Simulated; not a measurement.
# The (100) face of CsCl-type ZnCu (8-atom slab): surface electronic structure, part 2 of 2

Aim: the bands that angle-resolved photoemission would see on the (100) face of CsCl-type ZnCu (8-atom slab), and the vacuum level.

DFT, PBE, plane-wave PAW, default files, scalar-relativistic (the session's first sound run).

So far, work function, upper face (eV): step 3 (relaxation) 4.38; step 4 (layer-resolved bands, DOS and potential) 4.34.

## 5. With spin–orbit coupling

This step: DFT, PBE, plane-wave PAW, default files, with spin-orbit coupling.

Spin–orbit coupling splits and shifts levels of heavy atoms, so the bands are solved again with spinors.

Input file input.yaml:

```yaml
crystal:
  lattice:
    - [2.945, 0.0, 0.0]
    - [0.0, 2.945, 0.0]
    - [0.0, 0.0, 26.3075]
  atoms:
    - { symbol: Cu, position: [1.0, 1.0, 0.6997825874] }
    - { symbol: Zn, position: [0.5, 0.5, 0.6474560027] }
    - { symbol: Cu, position: [1.0, 1.0, 0.5879651593] }
    - { symbol: Zn, position: [0.5, 0.5, 0.5311991647] }
    - { symbol: Cu, position: [1.0, 1.0, 0.4743592224] }
    - { symbol: Zn, position: [0.5, 0.5, 0.416041053] }
    - { symbol: Cu, position: [1.0, 1.0, 0.360068422] }
    - { symbol: Zn, position: [0.5, 0.5, 0.30409579] }
kpoints:
  mp_grid: { grid: [12, 12, 1] }
  band_path:
    path: [[0.5, 0.5, 0.0], [0.0, 0.0, 0.0], [0.5, 0.0, 0.0], [0.5, 0.5, 0.0]]
    npoints: 20
scf:
  occupations: { method: fermi_dirac, width: 0.05 }
  n_extra_bands: 16
hamiltonian:
  xc: pbe
  pseudopotentials: { kind: paw_fr }
output:
  forces: true
  write_potential: true
  volumetric_format: []
  fatbands: true
efield:
  axis: 3
  dipole_correction: true
magnetization:
  noncollinear: true
  spin_orbit: true
```

Run with:

```console
dft run input.yaml --threads 4 --pin off --max-ram 14336MiB --backend cpu --events-out ev --progress --plain --runs-dir out
```

It took 7.7 min on 4 threads of Arm Neoverse V2, shared host; peak memory 3.1 GiB; 31 min of CPU time.

Numbers from this step:

```yaml
free_energy: -39777.8077 eV
energy_at_zero_smearing: -39777.7970 eV
smearing_term_ts: 0.02141 eV
work_function_upper_face: 4.339 eV
```

Electronic bands along the path, in eV, zero at the Fermi level; # counts the bands kept:

```tsv
point	#41	#42	#43	#44	#45	#46	#47	#48
M	1.38	1.38	1.39	1.39	1.85	1.85	2.12	2.12
halfway	-0.92	-0.89	0.73	0.74	1.93	1.93	2.58	2.59
Γ	-1.91	-1.91	-1.29	-1.29	0.34	0.34	2.12	2.12
halfway	-1.71	-1.67	-0.43	-0.42	1.26	1.26	1.35	1.36
X	-1.87	-1.87	-1.57	-1.57	-1.44	-1.44	-1.15	-1.15
halfway	-0.87	-0.85	-0.76	-0.76	0.16	0.16	0.42	0.43
M	1.38	1.38	1.39	1.39	1.85	1.85	2.12	2.12
```

Of the projections kept (layer 1, layer 2, layer 3, middle, remaining atoms, not projected), the largest for each band there; the rest of the weight can lie on other orbitals:

```tsv
point	#41	#42	#43	#44	#45	#46	#47	#48
M	not projected 0.96	not projected 0.96	not projected 0.95	not projected 0.95	remaining atoms 0.73	remaining atoms 0.73	middle 0.39	middle 0.39
Γ	layer 1 0.52	layer 1 0.52	remaining atoms 0.39	remaining atoms 0.39	remaining atoms 0.29	remaining atoms 0.29	not projected 0.67	not projected 0.67
X	layer 3 0.54	layer 3 0.54	not projected 0.46	not projected 0.46	layer 1 0.68	layer 1 0.68	not projected 0.56	not projected 0.56
M	not projected 0.96	not projected 0.96	not projected 0.95	not projected 0.95	remaining atoms 0.73	remaining atoms 0.73	middle 0.39	middle 0.39
```

The two runs compared:

```tsv
quantity	this run	base run	difference
work function, upper face (eV)	4.3386	4.3379	7.0e-4
work function, lower face (eV)	3.8808	3.8805	3.0e-4
```

Of the bands kept, 10 cross the Fermi level on this path (spinor bands, one electron each).

## 6. Density and potential on the grid

This step: DFT, PBE, plane-wave PAW, default files, scalar-relativistic.

The density, the localisation function and the potential are written on the grid, to look at the bonding.

input.yaml, the sections that differ from step 5:

```yaml
kpoints:
  mp_grid: { grid: [12, 12, 1] }
scf:
  occupations: { method: fermi_dirac, width: 0.05 }
  n_extra_bands: 8
hamiltonian:
  xc: pbe
  pseudopotentials: { kind: paw }
output:
  forces: true
  write_density: true
  write_potential: true
  elf: true
  volumetric_format: npy
# crystal, efield: as in step 5
# magnetization: removed
```

It took 16 s on 4 threads; peak memory 0.79 GiB; 62 s of CPU time.

Numbers from this step:

```
free energy               : -39776.0698 eV
energy at zero smearing   : -39776.0591 eV
smearing term TS          : 0.02144 eV
work function, upper face : 4.338 eV
```

ELF in the ca plane at fractional y = 0.000, with atoms of Cu within 0.2 Å of it. It is the smooth field of the valence electrons, not physical close to the nuclei.

Values, 5 rows by 16 columns, each cell a mean:
```
0.00 0.00 0.00 0.00 0.01 0.06 0.22 0.27 0.30 0.31 0.23 0.30 0.31 0.24 0.30 0.31
0.00 0.00 0.00 0.00 0.01 0.09 0.28 0.35 0.21 0.21 0.30 0.21 0.20 0.30 0.21 0.20
0.00 0.00 0.00 0.00 0.01 0.10 0.29 0.36 0.28 0.28 0.30 0.27 0.27 0.30 0.27 0.26
0.00 0.00 0.00 0.00 0.01 0.08 0.26 0.33 0.20 0.20 0.28 0.19 0.19 0.29 0.19 0.19
0.00 0.00 0.00 0.00 0.01 0.06 0.20 0.25 0.39 0.40 0.21 0.38 0.41 0.22 0.38 0.41
```
Columns run along c (16.0 Å, from fractional 0.03 to 0.64 of the cell), rows up along a (2.9 Å). Atoms in or near the plane, at fractional coordinates: Cu at (0.59, 0.00), Cu at (0.47, 0.00), Cu at (0.36, 0.00).

Valence density in the ca plane at fractional y = 0.000, with atoms of Cu within 0.2 Å of it. It is the smooth field of the valence electrons, not physical close to the nuclei.

Ten steps, logarithmic in the rise over the least value, from '0' (0 e/Å³) to '9' (50 e/Å³), each cell a mean:
```
00000000000000000000002687410014885100137862
00000000000000000000001243100002442100013431
00000000000000000000000111000000110000001110
00000000000000000000000000000000000000000000
00000000000000000000000000000000000000000000
00000000000000000000000122100001221000012210
00000000000000000000001466310013664100026641
00000000000000000000002799410015996200148972
```
Columns run along c (16.0 Å, from fractional 0.03 to 0.64 of the cell), rows up along a (2.9 Å). Atoms in or near the plane, at fractional coordinates: Cu at (0.59, 0.00), Cu at (0.47, 0.00), Cu at (0.36, 0.00).

Electrostatic potential energy in the ca plane at fractional y = 0.000, with atoms of Cu within 0.2 Å of it. With pseudopotentials it is smooth inside the atoms' cores, unlike the true potential.

Ten even steps from '0' (-50 eV) to '9' (8 eV), each cell a mean:
```
99999999999999999999996100389973002799840016
99999999999999999999998534799986436899974358
99999999999999999999999888999999888999998889
99999999999999999999999999999999999999999999
99999999999999999999999999999999999999999999
99999999999999999999999766899998667999986678
99999999999999999999997311589984114899851037
99999999999999999999996100289972001799830005
```
Columns run along c (16.0 Å, from fractional 0.03 to 0.64 of the cell; values clipped at the 3rd and 97th percentile), rows up along a (2.9 Å). Atoms in or near the plane, at fractional coordinates: Cu at (0.59, 0.00), Cu at (0.47, 0.00), Cu at (0.36, 0.00).

## 7. Spin texture

This step: DFT, PBE, plane-wave PAW, default files, with spin-orbit coupling.

With spinors each state has a spin direction, which spin-resolved photoemission measures; a small grid round the zone centre shows its winding.

input.yaml, the sections that differ from step 6:

```yaml
kpoints:
  mp_grid: { grid: [12, 12, 1] }
  band_path:
    path:
      - [-0.0703067, -0.0703067, 0.0]
      - [-0.05273, -0.0703067, 0.0]
      - [-0.0351533, -0.0703067, 0.0]
      - [-0.0175767, -0.0703067, 0.0]
      - [0.0, -0.0703067, 0.0]
      - [0.0175767, -0.0703067, 0.0]
      # [... 73 more points ...]
      - [0.05273, 0.0703067, 0.0]
      - [0.0703067, 0.0703067, 0.0]
    npoints: 1
scf:
  occupations: { method: fermi_dirac, width: 0.05 }
  n_extra_bands: 16
hamiltonian:
  xc: pbe
  pseudopotentials: { kind: paw_fr }
output:
  forces: true
  write_potential: true
  volumetric_format: []
  fatbands: true
magnetization:
  noncollinear: true
  spin_orbit: true
# crystal, efield: as in step 6
```

The job ended after 9.1 min (4 threads; peak memory 3.5 GiB; 36 min of CPU time).

This step gave:

| Item | Value |
| --- | --- |
| free energy | -39777.8077 eV |
| energy at zero smearing | -39777.7970 eV |
| smearing term TS | 0.02141 eV |
| work function, upper face | 4.339 eV |

Band 125 along the map's middle row and column:

```tsv
kx (1/Å)	ky (1/Å)	E (eV)	<σx>	<σy>	<σz>
0.00	-0.15	0.44	-1.00	0.00	0.00
0.00	-0.11	0.40	-1.00	0.00	0.00
0.00	-0.07	0.37	-1.00	0.00	0.00
0.00	-0.04	0.35	-1.00	0.00	0.00
-0.15	0.00	0.44	0.00	1.00	0.00
-0.11	0.00	0.40	0.00	1.00	0.00
-0.07	0.00	0.37	0.00	1.00	0.00
-0.04	0.00	0.35	0.00	1.00	0.00
0.00	0.00	0.34	0.26	-0.52	0.81
0.04	0.00	0.35	0.00	-1.00	0.00
0.07	0.00	0.37	0.00	-1.00	0.00
0.11	0.00	0.40	0.00	-1.00	0.00
0.15	0.00	0.44	0.00	-1.00	0.00
0.00	0.04	0.35	1.00	0.00	0.00
0.00	0.07	0.37	1.00	0.00	0.00
0.00	0.11	0.40	1.00	0.00	0.00
0.00	0.15	0.44	1.00	0.00	0.00
```

Over the map, band 125 has a mean tangential spin of -1.00, a mean radial spin of +0.00 and a mean |σz| of 0.01, a Rashba-like winding. Bands are counted by energy, so a crossing mixes characters, and in degenerate pairs only the sum is defined.

## 8. Another try

In this try the input is made faulty on purpose, to show what that does.

This step: DFT, PBE, plane-wave PAW, default files, scalar-relativistic; changed: crystal.atoms[0].spin = 2.0, scf.max_iter = 100.

Input file input.yaml:

```yaml
crystal:
  lattice:
    - [2.945, 0.0, 0.0]
    - [0.0, 2.945, 0.0]
    - [0.0, 0.0, 26.3075]
  atoms:
    - { symbol: Cu, position: [1.0, 1.0, 0.6997825874], spin: 2.0 }
    - { symbol: Zn, position: [0.5, 0.5, 0.6474560027] }
    - { symbol: Cu, position: [1.0, 1.0, 0.5879651593] }
    - { symbol: Zn, position: [0.5, 0.5, 0.5311991647] }
    - { symbol: Cu, position: [1.0, 1.0, 0.4743592224] }
    - { symbol: Zn, position: [0.5, 0.5, 0.416041053] }
    - { symbol: Cu, position: [1.0, 1.0, 0.360068422] }
    - { symbol: Zn, position: [0.5, 0.5, 0.30409579] }
kpoints:
  mp_grid: { grid: [12, 12, 1] }
scf:
  occupations: { method: fermi_dirac, width: 0.05 }
  n_extra_bands: 8
  max_iter: 100
hamiltonian:
  xc: pbe
  pseudopotentials: { kind: paw }
output:
  forces: true
  write_potential: true
  volumetric_format: []
  dos:
    projected: true
    de: 0.05
    e_range: [-30, 12]
    method: { smearing: { sigma: 0.15, scheme: gaussian } }
efield:
  axis: 3
  dipole_correction: true
```

Elapsed: 0.02 s, on 4 threads; peak memory 0.031 GiB.

The run ended with an error.

The program's message: “Error: inconsistent input (magnetization.spin_polarized): false but per-atom `spin:`, `per_species`, `initial_magnetization`, `magnetic_field`, or `spin_locking` is set”

The change that led to it: crystal.atoms[0].spin = 2.0.

## 9. What came out

| Property | Result |
| --- | --- |
| work function | 4.34 eV (other face 3.88 eV) |
| Zn 3d centre of the filled part above −10 eV, from the plotted curve, middle | -7.22 eV |
| Cu 3d centre of the filled part above −10 eV, from the plotted curve, layer 1 | -2.55 eV |
| Cu 3d centre of the filled part above −10 eV, from the plotted curve, layer 3 | -3.23 eV |
| Cu 3d centre of the filled part above −10 eV, from the plotted curve, middle | -3.22 eV |

What this shows: The Fermi level of the (100) face of CsCl-type ZnCu (8-atom slab) lies 4.34 eV (other face 3.88 eV) below the vacuum. Only the strongest levels a point were stored, too few to count surface states. At 21.2 eV the valence spectrum has its highest listed peaks within 10.8 eV at 2.9 eV (Cu 3d) and 7.3 eV (Zn 3d). At 1486.7 eV the valence spectrum has its highest listed peaks within 11.4 eV at 2.9 eV (Cu 3d) and 7.3 eV (Zn 3d). The shell named is the one with most of the intensity, cross sections included, not always the one with most states there. In the main run, from 1486.7 eV towards hard X-rays the Zn 4s share grows by 30 points, as its cross section falls more slowly with photon energy than those of the shells it gains on. With spin-orbit coupling on, the work function stays within 0.02 eV. Semilocal functionals put filled localised shells such as Zn 3d too near the top of the filled states. Small or evenly spaced maxima in the DOS and spectra can be ripples of the k-mesh or the slab's few quantum-well levels. The slab's own atoms span 10.4 Å, so bulk bands appear as a few quantum-well levels, and states of the two faces can mix.

[Logs are printed without paths, hosts, clocks, repeated set-up lines and the standing remarks that a program may print on its own settings, such as how far it seeks lower states.]

[Hosts, paths, dates, database ids (printed as entryN), source tags and the programs' standing remarks are cut or masked in the printed files.]

[Maps of the electrostatic potential energy from the program leave out the sawtooth potential of an applied field or a dipole correction, so their vacuum need not be flat; work functions include it.]
